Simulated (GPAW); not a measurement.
## Monolayer P: surface electronic structure

How far below the vacuum do the levels of monolayer P lie, and where along the normal do they sit?

Calculated with GPAW 26.7.0; DFT, PBEsol, PAW datasets of GPAW, plane waves, scalar-relativistic.

## Step 1: Starting point

The structure is orthorhombic, space group Cmce (No. 64). Conventional cell: a = 3.316 Å, b = 10.484 Å, c = 4.379 Å, α = 90.00°, β = 90.00°, γ = 90.00°. Nearest to P lie 3 P at 2.22 to 2.24 Å.

As a file:

```xyz
4
Lattice="1.6582 -5.2420 0.0000 1.6582 5.2420 0.0000 0.0000 0.0000 4.3793" Properties=species:S:1:pos:R:3 pbc="T T T"
P     1.6582    1.0654    1.8363
P     1.6582    4.1766    4.0260
P     1.6582   -1.0654    2.5430
P     1.6582   -4.1766    0.3533
```

## Step 2: The crystal that the slab is cut from

The crystal itself, as given and without relaxation, is the reference for what the surface changes.

The input, run.py:

```python
import json
import numpy as np
from ase import Atoms
from ase.parallel import paropen
from gpaw import GPAW, PW, FermiDirac, Mixer, MixerDif, setup_paths

setup_paths.insert(0, '.')
atoms = Atoms(['P', 'P', 'P', 'P'],
              cell=[[1.6582, -5.242, 0.0], [1.6582, 5.242, 0.0], [0.0, 0.0, 4.3793]],
              scaled_positions=[[0.39838, 0.60162, 0.41932], [0.10162, 0.89838, 0.91932], [0.60162, 0.39838, 0.58068], [0.89838, 0.10162, 0.08068]],
              pbc=(True, True, True))
params = dict(mode=PW(420),
              xc='PBEsol',
              kpts={'size': (8, 8, 6), 'gamma': True},
              occupations=FermiDirac(0.02),
              nbands=-4,
              maxiter=200,
              txt='gs.txt')
atoms.calc = calc = GPAW(**params)
atoms.get_potential_energy()
ef = calc.get_fermi_level()
nk, ns = len(calc.get_ibz_k_points()), calc.get_number_of_spins()
out = dict(free=atoms.get_potential_energy(force_consistent=True), ef=ef, nel=calc.get_number_of_electrons(), cell=atoms.cell[:], frac=atoms.get_scaled_positions(wrap=False),
           eig=[[calc.get_eigenvalues(k, s) for k in range(nk)] for s in range(ns)], forces=atoms.get_forces(apply_constraint=False))
with paropen('out.json', 'w') as f:
    json.dump(out, f, default=lambda a: a.tolist())
```

Launch:

```bash
$ gpaw-setup -f PBEsol P > setup.log
$ OMP_NUM_THREADS=1 mpirun -n 4 gpaw python run.py > run.log
```

Numbers of over 12 decimals in the logs are rounded to 6 here.

Output:

```text
__  _  _
 | _ |_)|_||  |
 |__||  | ||/\| - 26.7.0

units:  Angstrom and eV
cores:  4
OpenMP: True

Versions:

Paths:

Git-hashes:

OMP_NUM_THREADS: 1

Environment variables:
  GPAW_CPUPY:          False
  GPAW_DEBUG:          False
  GPAW_MPI_BACKEND:    cgpaw
  GPAW_MPI_OPTIONS:    None
  GPAW_NO_C_EXTENSION: False
  GPAW_NO_GPU_MPI:     False
  GPAW_TRACE:          False
  GPAW_USE_GPUS:       False

Input parameters:
  mode=PW(ecut=420.0),
  kpts=MonkhorstPack(size=(8, 8, 6), gamma=True),
  maxiter=200,
  nbands=-4,
  occupations=Occupations(name='fermi-dirac', width=0.02, fixmagmom=False),
  xc=XC(name='PBEsol')

Diagonalizing LCAO Hamiltonian
Converting LCAO to pw mode

             P

           P
         P

       P

Atoms  # Å, Bohr magnetons
|   | symbol |        x |         y |        z |    initial magnetic moments |
|---|--------|----------|-----------|----------|-----------------------------|
| 0 |      P | 1.658200 |  1.065384 | 1.836328 | ( 0.0000,  0.0000,  0.0000) |
| 1 |      P | 1.658200 |  4.176616 | 4.025978 | ( 0.0000,  0.0000,  0.0000) |
| 2 |      P | 1.658200 | -1.065384 | 2.542972 | ( 0.0000,  0.0000,  0.0000) |
| 3 |      P | 1.658200 | -4.176616 | 0.353322 | ( 0.0000,  0.0000,  0.0000) |

Unit cell  # Å
| periodic |        x |         y |        z |  lengths |     angles |
|----------|----------|-----------|----------|----------|------------|
|      yes | 1.658200 | -5.242000 | 0.000000 | 5.498017 |  90.000000 |
|      yes | 1.658200 |  5.242000 | 0.000000 | 5.498017 |  90.000000 |
|      yes | 0.000000 |  0.000000 | 4.379300 | 4.379300 | 144.892586 |

Number of symmetries: 4
Symmetry operations  # r_c * U_cc + t_c -> r_c
|   | kind |            matrix            |
|---|------|------------------------------|
| 0 |  E   |  1, 0, 0,  0, 1, 0,  0, 0, 1 |
| 1 |  C2  |  0, 1, 0,  1, 0, 0,  0, 0,-1 |
| 2 |  σ   |  0,-1, 0, -1, 0, 0,  0, 0, 1 |
| 3 |  i   | -1, 0, 0,  0,-1, 0,  0, 0,-1 |

BZ-sampling:
  Number of BZ points: 384
  Number of IBZ points: 114

  Monkhorst-Pack size: [8, 8, 6]
  Monkhorst-Pack shift: [0.0625, 0.0625, 0.083333]

K-points  # in reciprocal-cell coordinates
|     |                                coordinates |     weight |
|-----|--------------------------------------------|------------|
|   0 | (  0.00000000,   0.00000000,   0.00000000) | 0.00260417 |
|   1 | (  0.00000000,   0.00000000,   0.16666667) | 0.00520833 |
|   2 | (  0.00000000,   0.00000000,   0.33333333) | 0.00520833 |
|   3 | (  0.00000000,   0.00000000,   0.50000000) | 0.00260417 |
|   4 | (  0.12500000,  -0.12500000,  -0.33333333) | 0.00520833 |
|   5 | (  0.12500000,  -0.12500000,  -0.16666667) | 0.00520833 |
|   6 | (  0.12500000,  -0.12500000,   0.00000000) | 0.00520833 |
|   7 | (  0.12500000,  -0.12500000,   0.16666667) | 0.00520833 |
|   8 | (  0.12500000,  -0.12500000,   0.33333333) | 0.00520833 |
|   9 | (  0.12500000,  -0.12500000,   0.50000000) | 0.00520833 |
| ... |                                            |            |
| 113 | (  0.50000000,   0.50000000,   0.50000000) | 0.00260417 |

Plane wave coefficients: 1512
Cutoff: 420.0 eV

Spin-components: 1 (collinear spins)
Bands:           14
Projectors:      20
Spin-degeneracy: 2
Datatype:        complex128

  Storage: CPU
  Wave functions: 38_074_176 bytes (9_518_544 per core)
  Projectors: 48_952_512 bytes (12_238_128 per core)

Parallelization:
  kpt:    4
  domain: 1
  band:   1

Density:
  Valence electrons: 20.0
  Components: 1
  Grid points: [27 27 21]
  Charge: 0.0  # |e|

Potential:
  Grid points: [27 27 21]

species:
  P:
    name:    Phosphorus
    Z:       15.0
    valence: 5
    core:    10
    charge:  0.0  # [|e|]
    compensation charges:
      type: gauss
      rc: 0.30  # [Å]
      lmax: 2
    cutoffs:
      filter: 1.69  # [Å]
      core: 1.81  # [Å]
    projectors
    | kind |    occ | energy [eV] | rcut [Å] |
    |------|--------|-------------|----------|
    |   3s |  2.000 |     -13.916 |    0.953 |
    |   3p |  3.000 |      -5.479 |    0.953 |
    |    s |        |      13.296 |    0.953 |
    |    p |        |      21.732 |    0.953 |
    |    d |        |       0.000 |    0.953 |

    Using partial waves for P as LCAO basis

Reference energy: -37147.566971  # eV

eigensolver:
  PPCG
  Converge bands: occupied
  niter=2

density mixing:
  MSR1-Mixer
  Pratt-step length: 0.05
  Maximum mixing coefficient: 0.75
  Old densities: 10
  SVD Regularization: 0.005
  Good broyden scale: 1.0
  Trust region scale: 1.0
  Backstep threshold: 4.0
  History deletion threshold: 6.0
  Fourier metric: weight=20.0, sigma=0.015

occupation numbers:
  Fermi-Dirac:
    width: 0.0200  # eV

poisson solver:
  ecut: 3360.0  # eV

xc functional:
  name: PBEsol with 2 nearest neighbor stencil

Initialization done in: 1.636 s

convergence criteria:
- Maximum [total energy] change in last 3 cyles: 0.0005 eV / valence electron
- Maximum integral of absolute [dens]ity change: 0.0001 electrons / valence electron
- Maximum integral of absolute [eigenst]ate change: 4e-08 eV^2 / valence electron
maximum number of iterations: 200

SCF iterations
|iter     |     time |      energy | eigst |  dens |
|---------|----------|-------------|-------|-------|
|iter:   1|       0s |  -22.986971 | +0.19 |       |
|iter:   2|       1s |  -23.008906 | -1.82 | -1.03 |
|iter:   3|       2s |  -22.900954 | -2.27 | -1.06 |
|iter:   4|       3s |  -22.882291 | -2.47 | -1.48 |
|iter:   5|       4s |  -22.879605 | -3.35 | -2.07 |
|iter:   6|       5s |  -22.879581c| -4.78 | -2.46 |
|iter:   7|       6s |  -22.879606c| -6.03 | -2.92 |
|iter:   8|       7s |  -22.879606c| -7.47c| -3.82 |
|iter:   9|       8s |  -22.879606c| -7.71c| -4.36c|

Converged in 9 steps
SCF loop duration: 9.274 s (1.030 s/step)
Energy contributions relative to reference atoms: (reference = -37147.566971)

Energy contributions:
  Kinetic:          22.519620
  Coulomb:         -21.554172
  Zero:             -0.090328
  External:          0.000000
  Xc:              -23.754565
  Entropy:          -0.000321
  Spinorbit:         0.000000
  ----------------------------
  Free energy:     -22.879767
  Extrapolated:    -22.879606

dipole moment: (0.000005, -0.000000, 0.000006)  # |e|*Ang

Fermi level: 6.632
Eigenvalues  # (at kpt = [0.000, 0.000, 0.000])
| band index |      eig [eV] | occ [0-2] |
|------------|---------------|-----------|
|          0 |        -9.297 |     2.000 |
|        ... |               |           |
|          2 |        -2.980 |     2.000 |
|          3 |        -0.443 |     2.000 |
|          4 |         1.595 |     2.000 |
|          5 |         1.960 |     2.000 |
|          6 |         2.523 |     2.000 |
|          7 |         3.704 |     2.000 |
|          8 |         4.018 |     2.000 |
|          9 |         5.204 |     2.000 |
|         10 |         7.267 |     0.000 |
|         11 |         7.603 |     0.000 |
|         12 |         8.392 |     0.000 |
|         13 |         9.571 |     0.000 |

Gap: 0.052 eV
Transition (v -> c):
  (s=0, k=50, n=9, [0.38, -0.38, 0.00]) -> (s=0, k=94, n=10, [0.50, 0.12, 0.00])
Direct/indirect transitions are different
Direct gap: 0.279 eV
Transition at: (s=0, k=106, n=9, [0.50, 0.38, 0.00])

Forces  # eV/Ang
|        x |        y |        z |
|----------|----------|----------|
| -0.00000 |  0.10146 |  0.08767 |  # P    0
|  0.00000 | -0.10146 |  0.08766 |  # P    1
|  0.00000 | -0.10146 | -0.08767 |  # P    2
|  0.00000 |  0.10146 | -0.08766 |  # P    3

Force computation time: 0.082  # s
```

It took 13 s on 4 MPI ranks of Intel Xeon Platinum 8488C (Sapphire Rapids), shared host.

Numbers from this step:

* free energy: -22.88 eV
* Fermi energy: 6.632 eV
* gap on the k-mesh: 0.05228 eV

[end of part 1 of 4]

[Logs are printed without paths, hosts, clocks, repeated set-up lines and the standing remarks that a program may print on its own settings, such as how far it seeks lower states.]

[Hosts, paths, dates, database ids (printed as entryN), source tags and the programs' standing remarks are cut or masked in the printed files.]

[Maps of the electrostatic potential energy from the unnamed code leave out the sawtooth potential of an applied field or a dipole correction, so their vacuum need not be flat; work functions include it.]
